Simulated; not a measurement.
# Charge state +1 of Cu_Si in SiO2 (P3_121), part 2 of 2

Wanted: the geometry of Cu_Si at charge +1 in SiO2 (P3_121), and the states that it brings. We take a cell of 72 host atoms with 1 Si taken out and 1 Cu put in.

Plane-wave PAW DFT, r2SCAN; relaxation and single points of a defect supercell at fixed charge in a uniform background.

So far: The structure; Relaxing the atoms, r2SCAN.

## (3) Single point on the relaxed structure

Level of this step: plane-wave PAW DFT, r2SCAN; single point of a charged defect supercell on the structure relaxed with r2SCAN; PAW set soft_1.

Defect states can disperse in a cell of this size, so the energy is taken again at a 2×2×2 shifted mesh, on the relaxed structure. This run also reports how far each state near the gap is spread, and the spin density at the nuclei.

The sampling is now a 2×2×2 shifted mesh.

The input, qp1_M4.point/input.yaml:

```yaml
crystal:
  checkpoint: "../qp1_M4.relax.run"
  host: checkpoint
total_charge: 1
basis:
  ecutwfc: 500
  xc_grid: 2
hamiltonian:
  xc: r2scan
  pseudopotentials: { kind: paw, paw: { folder: soft_1 } }
kpoints:
  mp_grid: { grid: [2, 2, 2], shift: [0.5, 0.5, 0.5] }
magnetization:
  spin_polarized: true
  initial_magnetization: 4
  spin_locking: { lock_magnetization: hard }
scf:
  occupations: { method: fermi_dirac, width: 0.01 }
  max_iter: 60
output:
  forces: true
  eigenvalues: true
  charged_corrections:
    epsilon: [2.49, 2.49, 2.52]
    static_epsilon: [4.64, 4.64, 4.86]
    defect_position: [0.265514, 0.265514, 0.5]
  eigenstates: { localisation: true }
  populations: true
  efg: {}
  band_densities: [{ bands: [v1, v1] }, { bands: [c1, c1] }]
  write_density: true
  write_potential: true
  volumetric_format: npy
  elf: true
checkpoint:
  read: "../qp1_M4.relax.run"
  write: "../qp1_M4.point.run"
  compress: false
  write_wavefunctions: false
  write_every: 100000
```

The run is started by

```console
> dft run input.yaml --threads 4 --pin off --max-ram 15073MiB --backend cpu --events-out ev --progress --plain --runs-dir out
```

Numbers of over 12 decimals in the logs are rounded to 6 here.

Output:

```text
[...]
crystal.checkpoint: the structure is that of <dir>, a `relax` run, at its step 8: its result, under r2scan at a charge of 1 e; 72 atoms read, 1 with a starting moment; crystal.structure_sha256 for this input is
[...]
Crystal: 72 atoms, lattice volume = 908.797 Å³
Basis set: ecut = 500 eV, 23025 PW (Γ), exchange–correlation on 144×144×160 points (8 copies of the dense FFT grid, shifted against one another)
Bands: 273, of which v1, the nominal top of the filled ones, is band 199 counted from 1 (198 counted from 0)
Symmetry: 1 space group operations
[...]
k-points: 4 of 8 (time reversal used)
[...]
Stability of the state it starts from, as read at its close in the collinear treatment: not read, because the mixer in use, unlike msr1, does not test its closes by its own steps (another_mixer); its run was given moments
Starting moments: Σ|m| = 4 μB on 1 of 72 sites; this step starts from the density that it was given
[...]
SCF iter  11: F=-48706.176081 eV  HF=-48706.176081 eV  |F-HF|=1.27e-8  |Δ(HF+E_count)|=   7.73e-8  Δρ=1.49e-6 (↑1.21e-6 ↓1.49e-6)  dr2=3.53e-8  dr2_τ=4.94e-10  dr2_m=1.84e-9  M=4.000 μB ∫|m|=4.286 μB  ethr=2.51e-11  ⟨swp⟩=11.4  Hψ=14203  notcnv=0
SCF 1 converged in 11 iterations: F = -48706.176081 eV  dr2 = 3.53e-8
[...]
this state was not tested for a lower state beside it, because the mixer in use, unlike msr1, does not test its closes by its own steps (another_mixer; see scf.mixing.algorithm and scf.lower_state_search)
SCF converged after 11 iterations
Magnetization: 4.0000 μB (201.0000 up, 197.0000 down)
Absolute magnetization: 4.2917 μB (∫|ρ↑−ρ↓|, with the PAW one-centre terms)
[...]
Per-site moments (μB) at R_I (Å): [(-8.932552850477844e-5, 0.665663), (-0.000400816, 0.661137), (-0.000147717, 0.663873), [... 69 left out ...]
Free energy (F): -48706.176081 eV
[...]
Internal energy: -48706.176076 eV  (E = F + TS)
E sigma→0 (E₀):  -48706.176078 eV
Entropy (-TS):   -0.000004 eV (-0.000 meV/atom)
Fermi energy:    2.187571 (↑ 5.550005, ↓ 2.187133) eV
[...]
--- Forces (eV/Å), atoms counted from 1 ---
  atom   1  Si     0.00767314    -0.00587780    -0.00632641
  atom   2  Si     0.00918381     0.00152289     0.01442044
  [... 1 atom left out ...]
  atom   4  O      0.00838443    -0.00114377    -0.01402454
  [... 4 atoms left out ...]
  atom   9  O      0.00433214     0.00295887    -0.00955432
  atom  10  Cu    -0.01401346    -0.00881731     0.00788106
  [... 1 atom left out ...]
  atom  12  Si     0.02801654     0.00684887    -0.00447885
  [... 1 atom left out ...]
  atom  14  O     -0.00729399     0.00172533     0.00611659
  [... 1 atom left out ...]
  atom  16  O     -0.00207832     0.00863535    -0.00024324
  [... 13 atoms left out ...]
  atom  30  Si     0.01104077     0.01839086    -0.00210815
  [... 1 atom left out ...]
  atom  32  O     -0.00363475    -0.00253594     0.00587877
  [... 5 atoms left out ...]
  atom  38  Si    -0.00387107    -0.01177733     0.00562690
  [... 34 atoms left out ...]
  max |Σ_I F_I| component: 1.05e-3 eV/Å
--- PAW observables at the nuclei: V_zz in 10²¹ V/m², potentials from the cell's mean, atoms counted from 1 ---
  [... 2 lines on atoms farther from the defect left out ...]
  atom   2  Si V_zz =    +0.993059   η = 0.7959   by run symmetry: allowed
            electrostatic potential = -1354.084156 V   contact ρ = 12845.570873 e/Å³   contact ρ_s (e/Å³): all electrons -0.097384, valence -0.093687
  [... 2 lines on atoms farther from the defect left out ...]
  atom   4  O  V_zz =    +7.448686   η = 0.4466   by run symmetry: allowed
[...]
atom   9  O  V_zz =    -7.512666   η = 0.7692   by run symmetry: allowed
[...]
atom  10  Cu V_zz =    -3.760209   η = 0.2219   by run symmetry: allowed
[...]
atom  12  Si V_zz =    +0.979549   η = 0.8618   by run symmetry: allowed
[...]
atom  14  O  V_zz =    -7.654928   η = 0.7336   by run symmetry: allowed
[...]
atom  16  O  V_zz =    +7.370066   η = 0.3866   by run symmetry: allowed
[...]
atom  30  Si V_zz =    +1.956821   η = 0.6414   by run symmetry: allowed
[...]
atom  32  O  V_zz =    +8.796955   η = 0.2285   by run symmetry: allowed
[...]
atom  38  Si V_zz =    +1.953721   η = 0.6178   by run symmetry: allowed
[...]
F Makov-Payne    = n/a  (the rows are of the electrons' constant alone; dft place-levels tells what screens the charge)
[...]
--- Band table (eV; the first three rows and the last of 8) ---
[...]
[... further k-points left out ...]
--- Löwdin populations: 72 sites ---
  site symbol       q [e]    m [muB]
     0     Si      2.1921    -0.0009
     1     Si      2.2102    -0.0161
  [... 1 atom left out ...]
     3      O      6.6873     0.5876
  [... 4 atoms left out ...]
     8      O      6.6346     0.6797
     9     Cu     17.3563     0.9215
  [... 1 atom left out ...]
    11     Si      2.2106    -0.0163
  [... 1 atom left out ...]
    13      O      6.6311     0.6857
  [... 1 atom left out ...]
    15      O      6.6868     0.5875
  [... 13 atoms left out ...]
    29     Si      2.2054    -0.0248
  [... 1 atom left out ...]
    31      O      6.7746     0.0262
  [... 5 atoms left out ...]
    37     Si      2.2059    -0.0245
  [... 34 atoms left out ...]
  spilling = 0.013044 (of n_electrons = 398.000000)
--- Band densities, each state counted as filled ---
  window                                       electrons  max residual (eV)  cut levels
  bands: [v1, v1]                    1.000000 + 1.000000             2.3e-4           0
  bands: [c1, c1]                    1.000000 + 1.000000             4.6e-4           0
```

It took 4.1 min on 4 threads of Arm Neoverse V2, shared host; peak memory 6.5 GiB; 16 min of CPU time.

Under r2SCAN at a 2×2×2 shifted mesh the largest force component on this structure is 0.03 eV/Å.

From eigenstates.tsv, first k-point; energies on the run's zero. The participation number counts the atoms that a state is spread over, of 72; bands count from 0.

```tsv
spin	band	energy (eV)	occupation	participation	largest share on	share
down	191	1.920	1.00	37.2	O4	0.07
down	192	1.970	1.00	35.7	O52	0.05
down	193	1.996	1.00	28.7	O25	0.08
down	194	2.040	1.00	33.4	O58	0.06
down	195	2.060	1.00	32.8	O49	0.07
down	196	2.070	1.00	32.3	O4	0.07
down	197	2.298	0.00	8.7	O14	0.20
down	198	2.677	0.00	5.7	Cu10	0.33
down	199	2.999	0.00	5.5	Cu10	0.33
down	200	3.135	0.00	4.8	Cu10	0.37
down	201	9.527	0.00	66.7	O16	0.02
up	195	1.884	1.00	33.6	O72	0.07
up	196	1.933	1.00	30.6	O61	0.06
up	197	1.961	1.00	33.7	O36	0.06
up	198	2.006	1.00	30.8	O5	0.06
up	199	2.025	1.00	29.3	O68	0.08
up	200	2.050	1.00	27.5	O70	0.07
up	201	9.458	0.00	62.0	Cu10	0.03
up	202	10.154	0.00	49.1	Cu10	0.05
up	203	10.210	0.00	55.5	O40	0.03
up	204	10.405	0.00	58.7	O5	0.03
up	205	10.908	0.00	61.4	O59	0.03
```

Under r2SCAN at the first k-point of a 2×2×2 shifted mesh, the highest filled state is spin down, spread over 32 of 72 atoms, and the lowest empty one, 0.23 eV above it, is spin down, spread over 9 of 72 atoms.

Löwdin populations of the atoms near the centre, and their excess over far atoms of the same element, which can also hold differences between inequivalent host sites (the log counts sites from 0):

```tsv
atom	distance from the centre (Å)	electrons	excess
Cu10	0.04	17.356	-
O16	1.77	6.687	-0.098
O4	1.77	6.687	-0.097
O9	1.82	6.635	-0.150
O14	1.82	6.631	-0.153
Si12	3.12	2.211	0.019
Si2	3.12	2.210	0.019
Si38	3.19	2.206	0.014
```

The largest moments in the atoms' spheres: Cu10 1.12, O14 0.50, O9 0.50, O4 0.42, O16 0.42, O34 0.07 μB.

Isotropic hyperfine couplings from the contact spin densities (Fermi contact term with core polarisation, no dipolar part), the largest:

```tsv
atom	isotope	distance from the centre (Å)	contact spin density (e/Å³)	A (MHz)
Cu10	63Cu	0.04	-3.49	-153.4
O14	17O	1.82	0.842	-18.9
O4	17O	1.77	0.837	-18.8
O9	17O	1.82	0.831	-18.7
O16	17O	1.77	0.830	-18.6
Si30	29Si	3.19	-0.228	7.5
Si38	29Si	3.19	-0.225	7.4
Si12	29Si	3.12	-0.102	3.4
Si2	29Si	3.12	-0.0974	3.2
O33	17O	4.25	0.0858	-1.9
```

Spin density in the ac plane at fractional y = 0.266, through the centre, with atoms of Si and O and Cu within 0.45 Å of it.

Ten even steps from '0' (0.0 e/Å³) to '9' (3.1 e/Å³), each cell a mean:
```
0000000000000000000000000000
0000000000000000000000000000
0000000000000000000000000000
0000000000000000000000000000
0000000000000000000000000000
0000000000000000000000000000
0000000000000000000000000000
0000000000000000000000000000
0000000000000000000000000000
0000000000000000000000000000
0000000110000000000000000000
0000003960000000000000000000
0000001530012100000000000000
0000000000001000000000000000
0000000000000000000000000000
0000000000000000000000000000
0000000000000000000000000000
0000000000000000000000000000
0000000000000000000000000000
0000000000000000000000000000
0000000000000000000000000000
0000000000000000000000000000
0000000000000000000000000000
0000000000000000000000000000
```
Columns run along a (9.8 Å), rows up along c (10.8 Å). Atoms in or near the plane, at fractional coordinates: Si at (0.27, 0.00), Si at (0.00, 0.33), O at (0.45, 0.45), Cu at (0.27, 0.50), Si at (0.00, 0.83), O at (0.43, 0.94), Si at (0.77, 0.00), Si at (0.51, 0.33), O at (0.94, 0.44), Si at (0.77, 0.50), Si at (0.50, 0.83), O at (0.93, 0.94).

Electrostatic potential energy in the ac plane at fractional y = 0.266, through the centre, with atoms of Si and O and Cu within 0.45 Å of it. With pseudopotentials it is smooth inside the atoms' cores, unlike the true potential.

Ten even steps from '0' (-33 eV) to '9' (10 eV), each cell a mean:
```
9999841212311699998412122015
7787434346300377875443462003
1254126888743212552278887432
2126569999984021266799999840
1037999999985110379999999851
4478999999987544789999999875
8889999999999878899999999998
9999999999999999999999999999
9999999999999999999999999999
9999988778999999999887788999
9999862014899999998631137999
9999830000676799998404305779
9999840001510169998512113114
7888875336720057886553363002
2367447889875322463268888532
2026568999986111156689999740
1037899999986100168999999740
3468999999998633689999999874
7889999999999887899999999998
9999999999999999999999999999
9999999999999999999999999999
9999987778999999999877789999
9999862114799999998621148999
9999831531678999998315216789
```
Columns run along a (9.8 Å; values clipped at the 3rd and 97th percentile), rows up along c (10.8 Å). Atoms in or near the plane, at fractional coordinates: Si at (0.27, 0.00), Si at (0.00, 0.33), O at (0.45, 0.45), Cu at (0.27, 0.50), Si at (0.00, 0.83), O at (0.43, 0.94), Si at (0.77, 0.00), Si at (0.51, 0.33), O at (0.94, 0.44), Si at (0.77, 0.50), Si at (0.50, 0.83), O at (0.93, 0.94).

Valence density in the ac plane at fractional y = 0.266, through the centre, with atoms of Si and O and Cu within 0.45 Å of it. It is the smooth field of the valence electrons, not physical close to the nuclei.

Values in e/Å³, 13 rows by 16 columns, each cell a mean:
```
 0  0  1  1  0  1  4  3  0  0  1  1  0  1  4  3
 0  1  2  1  0  0  1  1  0  1  2  1  0  0  1  1
 0  0  0  0  0  0  0  0  0  0  0  0  0  0  0  0
 1  0  0  0  0  0  0  0  1  0  0  0  0  0  0  0
 0  0  0  0  0  0  0  0  0  0  0  0  0  0  0  0
 0  0  0  1  4  1  0  0  0  0  0  0  0  0  0  0
 0  0  0  6 31  4  2  3  0  0  0  0  0  1  2  2
 0  0  1  1  1  0  2  3  1  0  1  1  0  1  3  3
 0  0  1  1  0  0  0  0  0  0  1  1  0  0  0  0
 1  0  0  0  0  0  0  0  1  0  0  0  0  0  0  0
 0  0  0  0  0  0  0  0  0  0  0  0  0  0  0  0
 0  0  0  0  0  0  0  0  0  0  0  0  0  0  0  0
 0  0  0  0  0  0  0  0  0  0  0  0  0  0  1  0
```
Columns run along a (9.8 Å), rows up along c (10.8 Å). Atoms in or near the plane, at fractional coordinates: Si at (0.27, 0.00), Si at (0.00, 0.33), O at (0.45, 0.45), Cu at (0.27, 0.50), Si at (0.00, 0.83), O at (0.43, 0.94), Si at (0.77, 0.00), Si at (0.51, 0.33), O at (0.94, 0.44), Si at (0.77, 0.50), Si at (0.50, 0.83), O at (0.93, 0.94).

From the caveats of place-levels on the r2SCAN run of this state at a 2×2×2 shifted mesh, each cut to its opening words:

- charge +1 (4 μB): it parts from the run at its places by a charge that spreads by about 1.5 Å along one vector (1.5 Å or more is wide), by its potential at epsilon [2.49, 2.49, [...]
- charge +1 (4 μB): a band-filling correction moves a carrier to the host's band edge, which changes its energy by -0.050 eV
- charge +1 (4 μB): its displacements don't fall off away from the defect: farther atoms stand 0.029 Å off the host's places
- charge +1 (4 μB): flagged: stability check not made

## (4) Summary of results

* charge: +1
* total moment: 4.00 μB, locked in the input
* energy gained in the first finished relaxation of this state as set up: 4.61 eV, from the randomly displaced start
* largest displacement from the ideal sites: 0.28 Å
* neighbours of Cu10: O 1.79, O 1.79, O 1.80, O 1.80, Si 3.14, Si 3.14, Si 3.17, Si 3.18 Å
* move of Cu10 off its site: 0.04 Å
* highest filled state at the first k-point: spin down, spread over 32 of 72 atoms
* lowest empty state at the first k-point: 0.23 eV above it, spin down, spread over 9 of 72 atoms
* largest moment in an atom's sphere: 1.12 μB on Cu10

At charge +1 the cell relaxes by 4.61 eV from its start (a figure that depends in part on that start) in its first finished relaxation; after the last one (r2SCAN) atoms stand up to 0.28 Å from the ideal sites; at the first k-point the highest filled state is spread over 32 of 72 atoms and the lowest empty one lies 0.23 eV above it. place-levels (r2SCAN) holds charge +1 at 4 μB (lowest), 2 μB (0.18 eV over the lowest) and 0 μB (0.44 eV over the lowest), and puts (+1/0) at 0.00 eV (with band filling) above the valence top, with a gap of 6.60 eV. The energy fell by 4.614 eV from the randomly displaced start; against the sites as typed, O9 ends farthest off, by 0.28 Å, once the mean shift is taken out. Against a neutral run at the same places, place-levels reads the difference in charge as wide (1.50 Å where it is widest against the cell, wide from 1.48 Å); the carrier so read can be that of either run. Under r2SCAN at a 2×2×2 shifted mesh, the place-levels run that reads this state adds a band-filling term of -0.05 eV, which it does where it finds carriers beyond a band edge of the host. What this leaves open: r2SCAN makes the gap too small and tends to spread out bound carriers.

[Logs are printed without paths, hosts, clocks, repeated set-up lines and the standing remarks that a program may print on its own settings, such as how far it seeks lower states.]

[Hosts, paths, dates, database ids (printed as entryN), source tags and the programs' standing remarks are cut or masked in the printed files.]

[A defect's name tells the site on which it was built; relaxed atoms can leave that site.]

[For some hosts the program warned that the k-mesh of the response run may be too coarse for force constants and the static dielectric constant; such warnings are not shown here.]
